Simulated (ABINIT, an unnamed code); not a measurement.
# Quasiparticle gap of AlBiO3 (R3c) in ABINIT, part 2 of 3

Aim: the G0W0 gap of AlBiO3 (R3c) on LDA, step by step.

ABINIT 10.8.3; LDA and many-body steps on it, plane waves. Known limits of the many-body steps: not at the basis limit; no spin-orbit coupling; coarse k mesh.

So far. Step 2 (Ground state): The gap is indirect, with the least direct gap 0.15 eV higher.

## Step 3: Bands along the symmetry lines

Level of this step: DFT, LDA, plane waves, norm-conserving pseudopotentials (ABINIT).

The cheap functional maps the bands first; the places of the edges decide which points the dearer methods must see.

File run.abi:

```
acell 3*1.0 Angstrom
rprim 
  2.707567034593 1.563214556293 4.476274562592
  -2.707567034593 1.563214556293 4.476274562592
  0.000000000000 -3.126429112520 4.476274562616
ntypat 3
znucl 13 83 8
natom 10
typat 1 1 2 2 3 3 3 3 3 3
xred 
  0.278610000000 0.278610000000 0.278610000000
  0.778610000000 0.778610000000 0.778610000000
  0.005585000000 0.005585000000 0.005585000000
  0.505585000000 0.505585000000 0.505585000000
  0.549875000000 0.084381000000 0.985051000000
  0.049875000000 0.485051000000 0.584381000000
  0.985051000000 0.549875000000 0.084381000000
  0.485051000000 0.584381000000 0.049875000000
  0.584381000000 0.049875000000 0.485051000000
  0.084381000000 0.985051000000 0.549875000000
pp_dirpath "pseudos"
pseudos "Al.upf, Bi.upf, O.upf"
ecut 42
iscf -2
irdden 1
kptopt 0
nkpt 31
kpt 
  0.00000000 0.00000000 0.00000000
  0.12500000 0.12500000 0.12500000
  0.25000000 0.25000000 0.25000000
  0.37500000 0.37500000 0.37500000
  0.50000000 0.50000000 0.50000000
  0.56300731 0.43699269 0.50000000
  0.62601461 0.37398539 0.50000000
  0.68902192 0.31097808 0.50000000
  0.75202923 0.24797077 0.50000000
  0.50000000 -0.24797077 0.24797077
  0.50000000 -0.18597808 0.18597808
  0.50000000 -0.12398539 0.12398539
  0.50000000 -0.06199269 0.06199269
  0.50000000 0.00000000 0.00000000
  0.37500000 0.00000000 0.00000000
  0.25000000 0.00000000 0.00000000
  0.12500000 0.00000000 0.00000000
  0.00000000 0.00000000 0.00000000
  0.09349635 -0.09349635 0.00000000
  0.18699269 -0.18699269 0.00000000
  0.28048904 -0.28048904 0.00000000
  0.37398539 -0.37398539 -0.00000000
  0.62601461 0.00000000 0.37398539
  0.59451096 0.00000000 0.40548904
  0.56300730 0.00000000 0.43699269
  0.53150365 0.00000000 0.46849635
  0.50000000 0.00000000 0.50000000
  0.37500000 0.00000000 0.37500000
  0.25000000 0.00000000 0.25000000
  0.12500000 0.00000000 0.12500000
  0.00000000 0.00000000 0.00000000
istwfk *1
nband 51
nbdbuf 2
tolwfr 1e-08
nstep 40
prtwf 0
prtvol 0
indata_prefix "in"
outdata_prefix "out"
tmpdata_prefix "tmp"
```

Run with:

```bash
$ OMP_NUM_THREADS=1 mpirun -n 4 abinit run.abi > log
```

Numbers of over 12 decimals in the logs are rounded to 6 here.

Log:

```text
.Version 10.8.3 of ABINIT. v10.8.2 released Aug 2026.

 Symmetries : space group R3 c (#161); Bravais hR (rhombohedral)
[... echo of the input left out ...]
== DATASET  1 ==================================================================
-   mpi_nproc: 4, omp_nthreads: 1 (-1 if OMP is not activated)

--- !DatasetInfo
iteration_state: {dtset: 1, }
dimensions: {natom: 10, nkpt: 31, mband: 51, nsppol: 1, nspinor: 1, nspden: 1, mpw: 10005, }
cutoff_energies: {ecut:  42.0, pawecutdg:  -1.0, }
electrons: {nelect:   8.80000000E+01, charge:   0.00000000E+00, occopt:   1.00000000E+00, tsmear:   1.00000000E-02, }

 Real(R)+Recip(G) space primitive vectors, cartesian coordinates (Bohr,Bohr^-1):
 R(1)=  5.1165602  2.9540474  8.4589330  G(1)=  0.0977219  0.0564198  0.0394061
 R(2)= -5.1165602  2.9540474  8.4589330  G(2)= -0.0977219  0.0564198  0.0394061
 R(3)=  0.0000000 -5.9080948  8.4589330  G(3)=  0.0000000 -0.1128395  0.0394061
 Unit cell volume ucvol=  7.6711836E+02 bohr^3
 Angles (23,13,12)=  5.94571024E+01  5.94571024E+01  5.94571024E+01 degrees

 getcut: wavevector=  0.0000  0.0000  0.0000  ngfft=  64  64  64
         ecut(hartree)=     42.000   => boxcut(ratio)=   2.12632

--- Pseudopotential description ------------------------------------------------
- Al Generated using ONCVPSP code by D. R. Hamann
- 13.00000   3.00000  180309                  znucl, zion, pspdat
12 -1012 2 -1 1854                            pspcod,pspxc,lmax,lloc,mmax
     nproj     2     2     2
  pspatm : epsatm=    0.57439143
         --- l  ekb(1:nproj) -->
             0    5.725870    0.726131
             1    6.190420    0.914022
             2   -4.229503   -0.925599
 pspatm: atomic psp has been read  and splines computed

- Bi Generated using ONCVPSP code by D. R. Hamann
- 83.00000  23.00000  180309                  znucl, zion, pspdat
12 -1012 2 -1 1454                            pspcod,pspxc,lmax,lloc,mmax
     nproj     2     2     2
  pspatm : epsatm=   28.50282335
         --- l  ekb(1:nproj) -->
[...]
pspatm: atomic psp has been read  and splines computed

- O Generated using ONCVPSP code by D. R. Hamann
-  8.00000   6.00000  201201                  znucl, zion, pspdat
12 -1012 2 -1 926                             pspcod,pspxc,lmax,lloc,mmax
     nproj     2     2     1
  pspatm : epsatm=    6.24525921
         --- l  ekb(1:nproj) -->
[...]
2   -1.033686
 pspatm: atomic psp has been read  and splines computed

--------------------------------------------------------------------------------

================================================================================
 prteigrs : about to open file out_EIG
 Non-SCF case, kpt    1 (  0.00000  0.00000  0.00000), residuals and eigenvalues=
  8.62E-09  7.02E-09  2.99E-09  7.02E-09  4.68E-09  8.68E-09  3.75E-09  6.10E-09
[...]
2.3152E-01  2.3996E-01  2.4172E-01  2.4172E-01  2.5227E-01  2.7220E-01
  2.7220E-01  2.7774E-01  5.0758E-01  5.0758E-01  5.1661E-01  5.2175E-01
[...]
--- !ResultsGS
iteration_state: {dtset: 1, }
comment   : Summary of ground state results
lattice_vectors:
- [  5.1165602,   2.9540474,   8.4589330, ]
- [ -5.1165602,   2.9540474,   8.4589330, ]
- [  0.0000000,  -5.9080948,   8.4589330, ]
lattice_lengths: [  10.31790,   10.31790,   10.31790, ]
lattice_angles: [ 59.457,  59.457,  59.457, ] # degrees, (23, 13, 12)
lattice_volume:   7.6711836E+02
convergence: {deltae:  0.000E+00, res2:  0.000E+00, residm:  9.999E-09, diffor:  0.000E+00, }
etotal    :  -5.68557447E+02
entropy   :   0.00000000E+00
fermie    :   2.87561273E-01
cartesian_stress_tensor: null
pressure_GPa: null
xred      :
- [  2.7861E-01,   2.7861E-01,   2.7861E-01, Al]
- [  7.7861E-01,   7.7861E-01,   7.7861E-01, Al]
- [  5.5850E-03,   5.5850E-03,   5.5850E-03, Bi]
- [  5.0558E-01,   5.0558E-01,   5.0558E-01, Bi]
- [  5.4988E-01,   8.4381E-02,   9.8505E-01,  O]
- [  4.9875E-02,   4.8505E-01,   5.8438E-01,  O]
- [  9.8505E-01,   5.4988E-01,   8.4381E-02,  O]
- [  4.8505E-01,   5.8438E-01,   4.9875E-02,  O]
- [  5.8438E-01,   4.9875E-02,   4.8505E-01,  O]
- [  8.4381E-02,   9.8505E-01,   5.4988E-01,  O]
cartesian_forces: null
force_length_stats: {min: null, max: null, mean: null, }

 Integrated electronic density in atomic spheres:
 ------------------------------------------------
 Atom  Sphere_radius  Integrated_density
[...]
================================================================================

 ----iterations are completed or convergence reached----

 Mean square residual over all n,k,spin=   56.202E-10; max=  99.993E-10
 reduced coordinates (array xred) for   10 atoms
[...]
cartesian coordinates (angstrom) at end:
    1     -0.000000     1.839e-11     3.741405
    2      0.000000     5.139e-11    10.455816
    3      0.000000     3.7e-13     0.075000
[...]
9      1.447211    -0.524999     5.010325
   10     -2.438624    -0.047394     7.248463
 length scales=  1.889726125908  1.889726125908  1.889726125908 bohr
              =  1.000000000000  1.000000000000  1.000000000000 angstroms
 prteigrs : about to open file out_EIG
 Eigenvalues (hartree) for nkpt=  31  k points:
 kpt#   1, nband= 51, wtk=  1.00000, kpt=  0.0000  0.0000  0.0000 (reduced coord)
[...]
kpt#   2, nband= 51, wtk=  1.00000, kpt=  0.1250  0.1250  0.1250 (reduced coord)
[...]
kpt#   3, nband= 51, wtk=  1.00000, kpt=  0.2500  0.2500  0.2500 (reduced coord)
[...]
kpt#  30, nband= 51, wtk=  1.00000, kpt=  0.1250  0.0000  0.1250 (reduced coord)
[...]
0.52519    0.52614    0.53159
 kpt#  31, nband= 51, wtk=  1.00000, kpt=  0.0000  0.0000  0.0000 (reduced coord)
[...]
0.11429    0.22235    0.22235    0.23152    0.23152    0.23996    0.24172    0.24172
   0.25227    0.27220    0.27220    0.27774    0.50758    0.50758    0.51661    0.52175
   0.52742    0.52742    0.53149

== END DATASET(S) ==============================================================
================================================================================

 -outvars: echo values of variables after computation  --------
            nband          51
             nkpt          31
          spgroup         161
 [... the other variables as echoed above ...]

 Calculation completed.
```

This step gave:

```
gap                        : 2.861 eV
k of the valence top       : 0.25, 0, 0.25
k of the conduction bottom : 0.5, 0, 0.5
least direct gap           : 2.979 eV
```

The gap is 2.861 eV, +0.032 eV from the run before at this level.

The electronic bands at the labelled points (eV, zero at the top of the highest filled band):

| point | band 41 | band 42 | band 43 | band 44 | band 45 | band 46 | band 47 | band 48 |
| --- | --- | --- | --- | --- | --- | --- | --- | --- |
| Γ | -0.93 | -0.39 | -0.39 | -0.24 | 6.02 | 6.02 | 6.26 | 6.40 |
| halfway | -0.69 | -0.66 | -0.66 | -0.23 | 4.96 | 4.96 | 5.81 | 5.81 |
| T | -1.00 | -1.00 | -0.18 | -0.18 | 3.41 | 3.41 | 5.86 | 5.86 |
| halfway | -1.13 | -1.13 | -0.10 | -0.10 | 3.73 | 3.73 | 5.14 | 5.14 |
| H2 | -1.13 | -1.13 | -0.35 | -0.35 | 3.84 | 3.84 | 5.13 | 5.13 |
| jump to H0 | -1.13 | -1.13 | -0.35 | -0.35 | 3.84 | 3.84 | 5.13 | 5.13 |
| halfway | -0.96 | -0.96 | -0.50 | -0.50 | 3.78 | 3.78 | 5.18 | 5.18 |
| L | -0.96 | -0.96 | -0.47 | -0.47 | 3.61 | 3.61 | 5.56 | 5.56 |
| halfway | -1.00 | -0.55 | -0.54 | -0.07 | 4.76 | 5.01 | 5.89 | 6.00 |
| Γ | -0.93 | -0.39 | -0.39 | -0.24 | 6.02 | 6.02 | 6.26 | 6.40 |
| halfway | -1.08 | -0.69 | -0.58 | -0.09 | 4.47 | 4.91 | 5.40 | 5.79 |
| S0 | -1.11 | -0.74 | -0.59 | -0.37 | 3.35 | 4.33 | 4.90 | 5.18 |
| jump to S2 | -1.11 | -0.74 | -0.59 | -0.37 | 3.35 | 4.33 | 4.90 | 5.18 |
| halfway | -1.12 | -0.80 | -0.69 | -0.17 | 2.99 | 4.67 | 4.70 | 5.19 |
| F | -1.14 | -0.88 | -0.72 | -0.12 | 2.86 | 4.57 | 4.87 | 5.17 |
| halfway | -1.07 | -0.77 | -0.72 | 0.00 | 4.37 | 5.40 | 5.53 | 5.78 |
| Γ | -0.93 | -0.39 | -0.39 | -0.24 | 6.02 | 6.02 | 6.26 | 6.40 |

## Step 4: Empty states on the mesh, 2×2×2 mesh, 250 bands

The sums over transitions need many empty states on a uniform mesh; this step solves for them.

File run.abi:

```
acell 3*1.0 Angstrom
rprim 
  2.707567034593 1.563214556293 4.476274562592
  -2.707567034593 1.563214556293 4.476274562592
  0.000000000000 -3.126429112520 4.476274562616
ntypat 3
znucl 13 83 8
natom 10
typat 1 1 2 2 3 3 3 3 3 3
xred 
  0.278610000000 0.278610000000 0.278610000000
  0.778610000000 0.778610000000 0.778610000000
  0.005585000000 0.005585000000 0.005585000000
  0.505585000000 0.505585000000 0.505585000000
  0.549875000000 0.084381000000 0.985051000000
  0.049875000000 0.485051000000 0.584381000000
  0.985051000000 0.549875000000 0.084381000000
  0.485051000000 0.584381000000 0.049875000000
  0.584381000000 0.049875000000 0.485051000000
  0.084381000000 0.985051000000 0.549875000000
pp_dirpath "pseudos"
pseudos "Al.upf, Bi.upf, O.upf"
ecut 42
ngkpt 2 2 2
nshiftk 1
shiftk 0 0 0
kptopt 1
chksymbreak 0
iscf -2
irdden 1
istwfk *1
nband 250
nbdbuf 22
tolwfr 1e-09
nstep 60
prtvol 0
indata_prefix "in"
outdata_prefix "out"
tmpdata_prefix "tmp"
```

Log:

```text
.Version 10.8.3 of ABINIT. v10.8.2 released Aug 2026.

 Symmetries : space group R3 c (#161); Bravais hR (rhombohedral)
[... echo of the input left out ...]
== DATASET  1 ==================================================================
-   mpi_nproc: 4, omp_nthreads: 1 (-1 if OMP is not activated)

--- !DatasetInfo
iteration_state: {dtset: 1, }
dimensions: {natom: 10, nkpt: 4, mband: 250, nsppol: 1, nspinor: 1, nspden: 1, mpw: 9984, }
cutoff_energies: {ecut:  42.0, pawecutdg:  -1.0, }
electrons: {nelect:   8.80000000E+01, charge:   0.00000000E+00, occopt:   1.00000000E+00, tsmear:   1.00000000E-02, }

 Real(R)+Recip(G) space primitive vectors, cartesian coordinates (Bohr,Bohr^-1):
 R(1)=  5.1165602  2.9540474  8.4589330  G(1)=  0.0977219  0.0564198  0.0394061
 R(2)= -5.1165602  2.9540474  8.4589330  G(2)= -0.0977219  0.0564198  0.0394061
 R(3)=  0.0000000 -5.9080948  8.4589330  G(3)=  0.0000000 -0.1128395  0.0394061
 Unit cell volume ucvol=  7.6711836E+02 bohr^3
 Angles (23,13,12)=  5.94571024E+01  5.94571024E+01  5.94571024E+01 degrees

 getcut: wavevector=  0.0000  0.0000  0.0000  ngfft=  64  64  64
         ecut(hartree)=     42.000   => boxcut(ratio)=   2.12632

--- Pseudopotential description ------------------------------------------------
- Al Generated using ONCVPSP code by D. R. Hamann
- 13.00000   3.00000  180309                  znucl, zion, pspdat
12 -1012 2 -1 1854                            pspcod,pspxc,lmax,lloc,mmax
     nproj     2     2     2
  pspatm : epsatm=    0.57439143
         --- l  ekb(1:nproj) -->
             0    5.725870    0.726131
             1    6.190420    0.914022
             2   -4.229503   -0.925599
 pspatm: atomic psp has been read  and splines computed

- Bi Generated using ONCVPSP code by D. R. Hamann
- 83.00000  23.00000  180309                  znucl, zion, pspdat
12 -1012 2 -1 1454                            pspcod,pspxc,lmax,lloc,mmax
     nproj     2     2     2
  pspatm : epsatm=   28.50282335
         --- l  ekb(1:nproj) -->
[...]
pspatm: atomic psp has been read  and splines computed

- O Generated using ONCVPSP code by D. R. Hamann
-  8.00000   6.00000  201201                  znucl, zion, pspdat
12 -1012 2 -1 926                             pspcod,pspxc,lmax,lloc,mmax
     nproj     2     2     1
  pspatm : epsatm=    6.24525921
         --- l  ekb(1:nproj) -->
[...]
2   -1.033686
 pspatm: atomic psp has been read  and splines computed

--------------------------------------------------------------------------------

================================================================================
 prteigrs : about to open file out_EIG
 Non-SCF case, kpt    1 (  0.00000  0.00000  0.00000), residuals and eigenvalues=
  8.57E-10  2.69E-10  3.45E-10  5.75E-10  4.11E-10  6.39E-10  5.26E-10  4.25E-10
[...]
5.77E-04  8.04E-04
 -5.3166E+00 -5.3166E+00 -3.0362E+00 -3.0362E+00 -3.0362E+00 -3.0362E+00
 -3.0355E+00 -3.0355E+00 -5.1582E-01 -5.1582E-01 -5.1409E-01 -5.1350E-01
 -5.1350E-01 -5.1058E-01 -5.1058E-01 -5.1034E-01 -5.0889E-01 -5.0889E-01
[...]
2.9650E+00  2.9712E+00  2.9712E+00  2.9811E+00  3.0126E+00  3.0126E+00
  3.0243E+00  3.0598E+00  3.0599E+00  3.0689E+00  3.0761E+00  3.0864E+00
  3.0874E+00  3.1054E+00  3.1075E+00  3.1194E+00
 prteigrs : prtvol=0 or 1, do not print more k-points.

--- !ResultsGS
iteration_state: {dtset: 1, }
comment   : Summary of ground state results
lattice_vectors:
- [  5.1165602,   2.9540474,   8.4589330, ]
- [ -5.1165602,   2.9540474,   8.4589330, ]
- [  0.0000000,  -5.9080948,   8.4589330, ]
lattice_lengths: [  10.31790,   10.31790,   10.31790, ]
lattice_angles: [ 59.457,  59.457,  59.457, ] # degrees, (23, 13, 12)
lattice_volume:   7.6711836E+02
convergence: {deltae:  0.000E+00, res2:  0.000E+00, residm:  9.964E-10, diffor:  0.000E+00, }
etotal    :  -5.68557447E+02
entropy   :   0.00000000E+00
fermie    :   2.87561273E-01
cartesian_stress_tensor: null
pressure_GPa: null
xred      :
- [  2.7861E-01,   2.7861E-01,   2.7861E-01, Al]
- [  7.7861E-01,   7.7861E-01,   7.7861E-01, Al]
- [  5.5850E-03,   5.5850E-03,   5.5850E-03, Bi]
- [  5.0558E-01,   5.0558E-01,   5.0558E-01, Bi]
- [  5.4988E-01,   8.4381E-02,   9.8505E-01,  O]
- [  4.9875E-02,   4.8505E-01,   5.8438E-01,  O]
- [  9.8505E-01,   5.4988E-01,   8.4381E-02,  O]
- [  4.8505E-01,   5.8438E-01,   4.9875E-02,  O]
- [  5.8438E-01,   4.9875E-02,   4.8505E-01,  O]
- [  8.4381E-02,   9.8505E-01,   5.4988E-01,  O]
cartesian_forces: null
force_length_stats: {min: null, max: null, mean: null, }

 Integrated electronic density in atomic spheres:
 ------------------------------------------------
 Atom  Sphere_radius  Integrated_density
[...]
================================================================================

 ----iterations are completed or convergence reached----

 Mean square residual over all n,k,spin=   46.305E-11; max=  99.636E-11
 reduced coordinates (array xred) for   10 atoms
[...]
0.584381000000      0.049875000000      0.485051000000
       0.084381000000      0.985051000000      0.549875000000

 cartesian coordinates (angstrom) at end:
    1     -0.000000     1.839e-11     3.741405
    2      0.000000     5.139e-11    10.455816
[...]
9      1.447211    -0.524999     5.010325
   10     -2.438624    -0.047394     7.248463
 length scales=  1.889726125908  1.889726125908  1.889726125908 bohr
              =  1.000000000000  1.000000000000  1.000000000000 angstroms
 prteigrs : about to open file out_EIG
 Eigenvalues (hartree) for nkpt=   4  k points:
 kpt#   1, nband=250, wtk=  0.12500, kpt=  0.0000  0.0000  0.0000 (reduced coord)
[...]
2.94009    2.94009    2.96502    2.97120    2.97120    2.98115    3.01255    3.01255
   3.02429    3.05985    3.05991    3.06886    3.07610    3.08642    3.08740    3.10545
   3.10754    3.11941
 prteigrs : prtvol=0 or 1, do not print more k-points.

== END DATASET(S) ==============================================================
================================================================================

 -outvars: echo values of variables after computation  --------
            nband         250
             nkpt           4
          spgroup         161
 [... the other variables as echoed above ...]

 Calculation completed.
```

Numbers from this step:

```
gap                                                           : 2.979 eV
k of the valence top                                          : 0.5, 0.5, 0
k of the conduction bottom                                    : 0.5, 0.5, 0
least direct gap                                              : 2.979 eV
k points computed                                             : 4
lowest point of the top converged band, above the valence top : 69.3371 eV
```

On this mesh the gap is 2.979 eV. The earlier step found 2.829 eV, so this mesh misses an edge.

## Step 5: Screening, 2×2×2 mesh, 228 bands, screening to 176.9 eV

The RPA dielectric matrix is built and inverted for each q.

This step: RPA screening on LDA, plane waves, norm-conserving pseudopotentials.

Edit run.abi of step 4 so:

```diff
@@ -28,10 +28,11 @@
 chksymbreak 0
-iscf -2
-irdden 1
 istwfk *1
-nband 250
-nbdbuf 22
-tolwfr 1e-09
-nstep 60
-prtvol 0
+occopt 1
+irdwfk 1
+optdriver 3
+nband 228
+ecuteps 6.5
+inclvkb 2
+awtr 1
+symchi 1
 indata_prefix "in"
```

Log:

```text
.Version 10.8.3 of ABINIT. v10.8.2 released Aug 2026.

 Symmetries : space group R3 c (#161); Bravais hR (rhombohedral)
[... echo of the input left out ...]
== DATASET  1 ==================================================================
-   mpi_nproc: 4, omp_nthreads: 1 (-1 if OMP is not activated)

--- !DatasetInfo
iteration_state: {dtset: 1, }
dimensions: {natom: 10, nkpt: 4, mband: 228, nsppol: 1, nspinor: 1, nspden: 1, mpw: 9984, }
cutoff_energies: {ecut:  42.0, pawecutdg:  -1.0, }
electrons: {nelect:   8.80000000E+01, charge:   0.00000000E+00, occopt:   1.00000000E+00, tsmear:   1.00000000E-02, }

 SCREENING: Calculation of the susceptibility and dielectric matrices

 Based on a program developped by R.W. Godby, V. Olevano, G. Onida, and L. Reining.
 Incorporated in ABINIT by V. Olevano, G.-M. Rignanese, and M. Torrent.
.Using double precision arithmetic ; gwpc =  8

[... cell and pseudopotentials left out ...]
--------------------------------------------------------------------------------

 ==== K-mesh for the wavefunctions ====
 Number of points in the irreducible wedge :     4
[... list of points left out ...]
 Together with  6 symmetry operations and time-reversal symmetry
 yields     8 points in the full Brillouin Zone.

 ==== Q-mesh for the screening function ====
 Number of points in the irreducible wedge :     4
[... list of points left out ...]
 Together with  6 symmetry operations and time-reversal symmetry
 yields     8 points in the full Brillouin Zone.

 setmesh: FFT mesh size selected  =    48x   48x   48
          total number of points  =       110592

 vcoul_init : cutoff-mode = AUXILIARY_FUNCTION
 q-points for optical limit:   1
     1)      0.000010    0.000020    0.000030

- screening: taking advantage of time-reversal symmetry
- Maximum band index for partially occupied states nbvw = 44
- Remaining bands to be divided among processors   nbcw = 184
- Number of bands treated by each node ~46

 Number of electrons calculated from density =   88.0000; Expected =   88.0000
 average of density, n =  0.114715
 r_s =    1.2767
 omega_plasma =   32.6712 [eV]

 calculating chi0 at frequencies [eV] :
  1    0.000000E+00    0.000000E+00
  2    0.000000E+00    3.267125E+01

--------------------------------------------------------------------------------
  q-point number  1        q = ( 0.000000, 0.000000, 0.000000) [r.l.u.]
--------------------------------------------------------------------------------
[... chi0 elements left out ...]
 For q-point:  0.000010 0.000020 0.000030
  dielectric constant =   7.5793
  dielectric constant without local fields =   8.4998

  Average fulfillment of the sum rule on Im[epsilon] for q-point    1 :     65.40  [%]
[... wings left out ...]
  q-point number  2        q = ( 0.500000, 0.000000, 0.000000) [r.l.u.]
--------------------------------------------------------------------------------
[... chi0 elements left out ...]
  Average fulfillment of the sum rule on Im[epsilon] for q-point    2 :     71.15  [%]

 [... 2 further q-points ...]
```

Numbers from this step:

| Item | Value |
| --- | --- |
| ε∞ with local fields, on this mesh, along the program's q direction | 7.579 |
| the same without local fields | 8.500 |
| plasma frequency | 32.67 eV |
| plane waves in the screening matrix | 609 |

Local fields lower ε∞ by 11 %. On a Γ-centred mesh this coarse the value itself is usually too large, while a short band sum pulls it down.

(Continued in part 3 of 3.)

[Paths, hosts, dates, memory and timing lines, banners, echoed tables and standing remarks are left out of the program output.]

[Logs are printed without paths, hosts, clocks, repeated set-up lines and the standing remarks that a program may print on its own settings, such as how far it seeks lower states.]

[Runs of the session that timed out or met a known fault of the program may be left out.]

[Hosts, paths, dates, database ids (printed as entryN), source tags and the programs' standing remarks are cut or masked in the printed files.]

[G0W0 gaps are taken among the corrected bands and points alone; a level outside them can change the order at an edge.]

[Where the unnamed code stands beside ABINIT at settings called matched, ABINIT's density can come from a denser mesh and the files from another edition; pairs whose starting gaps differed by over 0.03 eV were left out, so agreement reads better than it is.]
